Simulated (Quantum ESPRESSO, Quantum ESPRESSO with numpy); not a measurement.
# Band extrema and thermoelectric coefficients of AgI (Iodargyrite), part 4 of 4

Aim: where do the bands of AgI (Iodargyrite) have their extrema, how heavy are electrons and holes, and what Seebeck coefficient follows?

Quantum ESPRESSO 7.5; DFT PBEsol, scalar-relativistic, plane waves, PseudoDojo norm-conserving pseudopotentials.

So far, gap on the ground-state mesh (eV): step 2 (a first look on a coarse mesh) 1.24.

The database entry behind the starting cell is an old determination (1935), so it need not match the best structure at ambient conditions.

### 6. Transport from the interpolated bands

The bands are interpolated by star functions and summed on a fine mesh. With rigid bands and one relaxation time τ, the Seebeck coefficient is free of τ and the conductivities scale with it.

This step: DFT PBEsol, scalar-relativistic, plane waves, PseudoDojo norm-conserving pseudopotentials (Quantum ESPRESSO with numpy post-processing).

Numbers from this step:

```yaml
hole_density_of_states_mass_at_300_k: 1.79 m_e, all valleys
electron_density_of_states_mass_at_300_k: 0.163 m_e, all valleys; rough where light
gap_used: 1.237 eV
```

Rigid bands, constant relaxation time; rows that the mesh does not resolve are left out; y agrees with x. Transport, by row, the first 40 of 45 rows:

| T (K) | doping (cm^-3, + holes) | mu - E_VBM (eV) | S x (uV/K) | S z (uV/K) | sigma/tau x (1/(Ω m s)) | sigma/tau z (1/(Ω m s)) | kappa_e/tau x (W/(m K s)) | kappa_e/tau z (W/(m K s)) | S² sigma/tau x (W/(m K² s)) | S² sigma/tau z (W/(m K² s)) | R_H, B along z (cm³/C) | Lorenz number (1e-8 V²/K²) | conductivity mass (m_e) | minority/majority carriers | mean S with tau ~ 1/DOS (uV/K) |
| --- | --- | --- | --- | --- | --- | --- | --- | --- | --- | --- | --- | --- | --- | --- | --- |
| 300 | -1.00e21 | 2.386 | -9.1 | -9.1 | 5.27e19 | 5.85e19 | 3.85e14 | 4.26e14 | 4.36e9 | 4.80e9 | -0.00624 | 2.43 | 0.516 | 5.00e-42 | 3.2 |
| 300 | -3.00e20 | 1.909 | -15.8 | -15.2 | 2.41e19 | 2.76e19 | 1.76e14 | 2.01e14 | 5.98e9 | 6.34e9 | -0.0209 | 2.43 | 0.335 | 1.70e-33 | -0.8 |
| 300 | -1.00e20 | 1.619 | -27.4 | -28.1 | 1.06e19 | 1.22e19 | 7.66e13 | 8.77e13 | 7.98e9 | 9.62e9 | -0.0627 | 2.41 | 0.253 | 3.90e-28 | -9.1 |
| 300 | -3.00e19 | 1.427 | -54.8 | -55.5 | 3.91e18 | 4.40e18 | 2.70e13 | 3.05e13 | 1.17e10 | 1.35e10 | -0.209 | 2.31 | 0.207 | 2.10e-24 | -29.6 |
| 300 | -1.00e19 | 1.329 | -101.1 | -102.1 | 1.45e18 | 1.61e18 | 9.29e12 | 1.04e13 | 1.48e10 | 1.68e10 | -0.627 | 2.14 | 0.188 | 2.80e-22 | -63.1 |
| 300 | -1.00e18 | 1.229 | -262.5 | -263.3 | 1.57e17 | 1.73e17 | 8.84e11 | 9.84e11 | 1.08e10 | 1.20e10 | -6.25 | 1.88 | 0.174 | 1.40e-19 | -211.6 |
| 300 | -1.00e17 | 1.165 | -456.4 | -457.1 | 1.59e16 | 1.75e16 | 8.71e10 | 9.70e10 | 3.30e9 | 3.66e9 | -62.4 | 1.84 | 0.172 | 1.60e-17 | -403.1 |
| 300 | 1.00e17 | 0.1654 | 768.3 | 785.8 | 2.53e15 | 2.36e15 | 1.48e10 | 1.45e10 | 1.49e9 | 1.45e9 | 85.8 | 1.99 | 1.14 | 1.60e-17 | 715.8 |
| 300 | 1.00e18 | 0.1057 | 570 | 587.5 | 2.53e16 | 2.36e16 | 1.48e11 | 1.45e11 | 8.21e9 | 8.13e9 | 8.58 | 1.99 | 1.14 | 1.60e-19 | 517.6 |
| 300 | 3.00e18 | 0.077 | 475.7 | 493.1 | 7.57e16 | 7.08e16 | 4.46e11 | 4.36e11 | 1.71e10 | 1.72e10 | 2.86 | 1.99 | 1.14 | 1.80e-20 | 423.4 |
| 300 | 1.00e19 | 0.0449 | 373.1 | 390.3 | 2.52e17 | 2.37e17 | 1.49e12 | 1.46e12 | 3.51e10 | 3.60e10 | 0.856 | 2 | 1.14 | 1.60e-21 | 321.3 |
| 300 | 3.00e19 | 0.0136 | 281.9 | 298.3 | 7.51e17 | 7.16e17 | 4.51e12 | 4.44e12 | 5.97e10 | 6.37e10 | 0.284 | 2.02 | 1.14 | 1.60e-22 | 231.3 |
| 300 | 1.00e20 | -0.027 | 189.3 | 202.8 | 2.46e18 | 2.45e18 | 1.53e13 | 1.53e13 | 8.81e10 | 1.01e11 | 0.085 | 2.08 | 1.15 | 9.70e-24 | 142.4 |
| 300 | 3.00e20 | -0.0794 | 119.8 | 126.6 | 7.16e18 | 7.62e18 | 4.67e13 | 4.93e13 | 1.03e11 | 1.22e11 | 0.0289 | 2.17 | 1.16 | 4.30e-25 | 81.6 |
| 300 | 1.00e21 | -0.1778 | 62.6 | 67.6 | 2.32e19 | 2.60e19 | 1.59e14 | 1.83e14 | 9.09e10 | 1.19e11 | 0.00901 | 2.3 | 1.17 | 2.80e-27 | 41.2 |
| 600 | -3.00e20 | 1.903 | -31.8 | -30.7 | 2.39e19 | 2.73e19 | 3.44e14 | 3.90e14 | 2.42e10 | 2.58e10 | -0.021 | 2.39 | 0.338 | 6.40e-17 | -2.9 |
| 600 | -1.00e20 | 1.61 | -55.1 | -55.8 | 1.04e19 | 1.20e19 | 1.44e14 | 1.65e14 | 3.17e10 | 3.72e10 | -0.063 | 2.31 | 0.258 | 5.60e-14 | -19.6 |
| 600 | -3.00e19 | 1.413 | -104 | -105.3 | 3.76e18 | 4.24e18 | 4.78e13 | 5.42e13 | 4.07e10 | 4.71e10 | -0.21 | 2.12 | 0.215 | 8.50e-12 | -60.1 |
| 600 | -1.00e19 | 1.303 | -172.4 | -173.8 | 1.36e18 | 1.52e18 | 1.60e13 | 1.81e13 | 4.05e10 | 4.61e10 | -0.631 | 1.97 | 0.199 | 2.10e-10 | -121.4 |
| 600 | -3.00e18 | 1.22 | -264.3 | -265.7 | 4.24e17 | 4.73e17 | 4.77e12 | 5.38e12 | 2.96e10 | 3.34e10 | -2.1 | 1.88 | 0.192 | 3.50e-9 | -209 |
| 600 | -1.00e18 | 1.156 | -355.2 | -356.6 | 1.43e17 | 1.60e17 | 1.58e12 | 1.78e12 | 1.81e10 | 2.03e10 | -6.31 | 1.85 | 0.19 | 3.60e-8 | -298.5 |
| 600 | -1.00e17 | 1.034 | -551.8 | -553.2 | 1.44e16 | 1.60e16 | 1.58e11 | 1.78e11 | 4.39e9 | 4.91e9 | -63.1 | 1.84 | 0.189 | 3.80e-6 | -494.4 |
| 600 | 1.00e17 | 0.3892 | 870.3 | 883 | 2.39e15 | 2.52e15 | 2.78e10 | 3.02e10 | 1.81e9 | 1.96e9 | 87.1 | 1.96 | 1.16 | 3.80e-6 | 813.4 |
| 600 | 1.00e18 | 0.27 | 672 | 684.7 | 2.39e16 | 2.52e16 | 2.76e11 | 3.00e11 | 1.08e10 | 1.18e10 | 8.71 | 1.94 | 1.16 | 3.80e-8 | 617.1 |
| 600 | 3.00e18 | 0.213 | 577.4 | 590.1 | 7.18e16 | 7.55e16 | 8.28e11 | 9.00e11 | 2.39e10 | 2.63e10 | 2.9 | 1.94 | 1.16 | 4.20e-9 | 522.7 |
| 600 | 1.00e19 | 0.1502 | 474.1 | 486.6 | 2.39e17 | 2.52e17 | 2.76e12 | 3.00e12 | 5.37e10 | 5.97e10 | 0.872 | 1.95 | 1.16 | 3.80e-10 | 419.6 |
| 600 | 3.00e19 | 0.0916 | 380.6 | 392.8 | 7.16e17 | 7.57e17 | 8.29e12 | 9.04e12 | 1.04e11 | 1.17e11 | 0.291 | 1.95 | 1.16 | 4.10e-11 | 326.7 |
| 600 | 1.00e20 | 0.0232 | 280.6 | 291.8 | 2.37e18 | 2.54e18 | 2.77e13 | 3.05e13 | 1.87e11 | 2.16e11 | 0.0874 | 1.97 | 1.16 | 3.20e-12 | 228.8 |
| 600 | 3.00e20 | -0.0502 | 195.2 | 204.4 | 7.03e18 | 7.72e18 | 8.37e13 | 9.42e13 | 2.68e11 | 3.23e11 | 0.0294 | 2 | 1.16 | 2.60e-13 | 148.8 |
| 600 | 1.00e21 | -0.1645 | 114.3 | 121.7 | 2.28e19 | 2.63e19 | 2.86e14 | 3.32e14 | 2.98e11 | 3.89e11 | 0.00891 | 2.1 | 1.18 | 8.60e-15 | 79.3 |
| 900 | -3.00e20 | 1.892 | -47.9 | -46.4 | 2.35e19 | 2.68e19 | 4.96e14 | 5.60e14 | 5.39e10 | 5.77e10 | -0.0212 | 2.34 | 0.343 | 3.10e-11 | -6 |
| 900 | -1.00e20 | 1.595 | -81.8 | -82.3 | 1.01e19 | 1.16e19 | 2.01e14 | 2.28e14 | 6.78e10 | 7.86e10 | -0.0636 | 2.2 | 0.265 | 4.30e-9 | -33.4 |
| 900 | -3.00e19 | 1.387 | -145.1 | -146.5 | 3.57e18 | 4.05e18 | 6.46e13 | 7.33e13 | 7.52e10 | 8.69e10 | -0.212 | 2.01 | 0.227 | 2.10e-7 | -90.5 |
| 900 | -1.00e19 | 1.26 | -223 | -224.6 | 1.27e18 | 1.43e18 | 2.17e13 | 2.46e13 | 6.33e10 | 7.23e10 | -0.637 | 1.9 | 0.212 | 3.20e-6 | -164.8 |
| 900 | -3.00e18 | 1.151 | -319.8 | -321.5 | 3.93e17 | 4.41e17 | 6.53e12 | 7.39e12 | 4.02e10 | 4.55e10 | -2.12 | 1.85 | 0.207 | 4.40e-5 | -259.6 |
| 900 | -1.00e18 | 1.061 | -412.2 | -413.9 | 1.32e17 | 1.48e17 | 2.20e12 | 2.49e12 | 2.24e10 | 2.54e10 | -6.37 | 1.86 | 0.205 | 4.20e-4 | -351.5 |
| 900 | -1.00e17 | 0.883 | -593.9 | -595.6 | 1.39e16 | 1.56e16 | 5.07e11 | 5.72e11 | 4.90e9 | 5.53e9 | -60.3 | 4.06 | - | 0.04 | -544.9 |
| 900 | 1.00e17 | 0.6328 | 587.5 | 592.3 | 2.96e15 | 3.28e15 | 1.37e12 | 1.55e12 | 1.02e9 | 1.15e9 | 2.61 | 51.7 | - | 0.04 | -649.3 |
| 900 | 1.00e18 | 0.4573 | 724.7 | 734.5 | 2.32e16 | 2.57e16 | 5.57e11 | 6.21e11 | 1.22e10 | 1.39e10 | 8.65 | 2.68 | 1.17 | 4.30e-4 | 527.7 |
| 900 | 3.00e18 | 0.372 | 634.1 | 643.9 | 6.93e16 | 7.69e16 | 1.22e12 | 1.35e12 | 2.79e10 | 3.19e10 | 2.92 | 1.96 | 1.18 | 4.80e-5 | 562.1 |

Mean of the diagonal. The Seebeck coefficient by p-type doping:

| p-type doping (cm^-3) | 300 K (μV/K) | 600 K (μV/K) | 900 K (μV/K) |
| --- | --- | --- | --- |
| 1.0e17 | 774 | 874 | 589 |
| 1.0e18 | 576 | 676 | 728 |
| 3.0e18 | 482 | 582 | 637 |
| 1.0e19 | 379 | 478 | 534 |
| 3.0e19 | 287 | 385 | 440 |
| 1.0e20 | 194 | 284 | 338 |
| 3.0e20 | 122 | 198 | 248 |
| 1.0e21 | 64.3 | 117 | 157 |

The density of states has structure finer than the step of the table below, so its rows give means over 0.2 eV, whole bins alone (the curve runs from -1.5 to 2.72 eV). Peaks (eV: height): -1.14: 8.41.

Table of density of states by energy, zero at the valence-band maximum; means over each step:

energy (eV), density of states (states/eV/cell) and a bar:
```
     -1.4       4.44 ####################
     -1.2       6.15 ############################
     -1.0       6.61 ##############################
     -0.8       5.38 ########################
     -0.6       3.45 ################
     -0.4       2.20 ##########
     -0.2       1.32 ######
      0.0       0.25 #
      0.2       0.00 
      0.4       0.00 
      0.6       0.00 
      0.8       0.00 
      1.0       0.00 
      1.2       0.00 
      1.4       0.03 
      1.6       0.06 
      1.8       0.10 
      2.0       0.15 #
      2.2       0.22 #
      2.4       0.30 #
      2.6       0.52 ##
```

The hot, lightly doped rows show conduction by both carriers. Its onset is set by the gap, which a semilocal level does not get right.

Settings: bands on 18×18×8 points, 1203 star functions (5 a point), sums on 105×105×55; no shift of the gap.

The thermal density-of-states mass of electrons, 0.16 mₑ, agrees with 0.16 mₑ from the curvature and the valley count.

### 7. Outcome

| Quantity | Value |
| --- | --- |
| gap | 1.237 eV, direct |
| valence-band maximum | Γ |
| conduction-band minimum | Γ |
| electron masses (mₑ) | 0.146, 0.162, 0.162 |
| hole masses along [100], from the top branch down (mₑ) | 1.52, 0.176, 1.25 |
| hole masses along [001], from the top branch down (mₑ) | 1.34, 1.34, 0.151 |
| Seebeck coefficient at 300 K, n-type 1e19 cm⁻³ (x, y, z) | -101, -101, -102 µV/K |
| Seebeck coefficient at 300 K, p-type 1e19 cm⁻³ (x, y, z) | 373, 373, 390 µV/K |

AgI (Iodargyrite) has a direct gap of 1.24 eV at this level, from Γ to Γ, with conductivity masses of 0.16 mₑ (from the curvature) for electrons and 1.1 mₑ (thermal average) for holes. The conduction valley is nearly isotropic. The valence top is 2-fold degenerate, so holes have several branches whose masses depend on direction. At 1e20 cm⁻³ and 300 K the power factor over τ is larger for holes, by a factor of 11; equal relaxation times are assumed, which favours heavy bands. Between 1e17 and 1e18 cm⁻³ the Seebeck coefficient of holes falls by 198 µV/K, the (k/e) ln 10 = 198 µV/K a decade of a non-degenerate gas. Semilocal functionals usually give gaps that are too small, and light masses that are too light along with them. Spin–orbit coupling is left out, which can shift and split bands of the heavier elements.

Measured cost of this study's runs, whether or not they are used above (Quantum ESPRESSO's pw.x, PBEsol, AgI, 4 atoms, cutoff 82 Ry), all on 4 MPI ranks of Intel Xeon 6975P-C (Granite Rapids), shared host:

| run | k-mesh | dense mesh | wall time |
| --- | --- | --- | --- |
| SCF | 6×6×4 | – | 19 s |
| SCF | 9×9×4 | – | 37 s |
| states at fixed density | 18×18×8 | 18×18×8 | 84 s |
| bands at fixed density | – | – | 50 s |

Each time is that of one step. Some steps read the files of earlier runs, which need not all be listed here.

[Launcher and loader lines and one remark on files are left out of these logs.]

[Logs are printed without paths, hosts, clocks, repeated set-up lines and the standing remarks that a program may print on its own settings, such as how far it seeks lower states.]

[Hosts, paths, dates, database ids (printed as entryN), source tags and the programs' standing remarks are cut or masked in the printed files.]
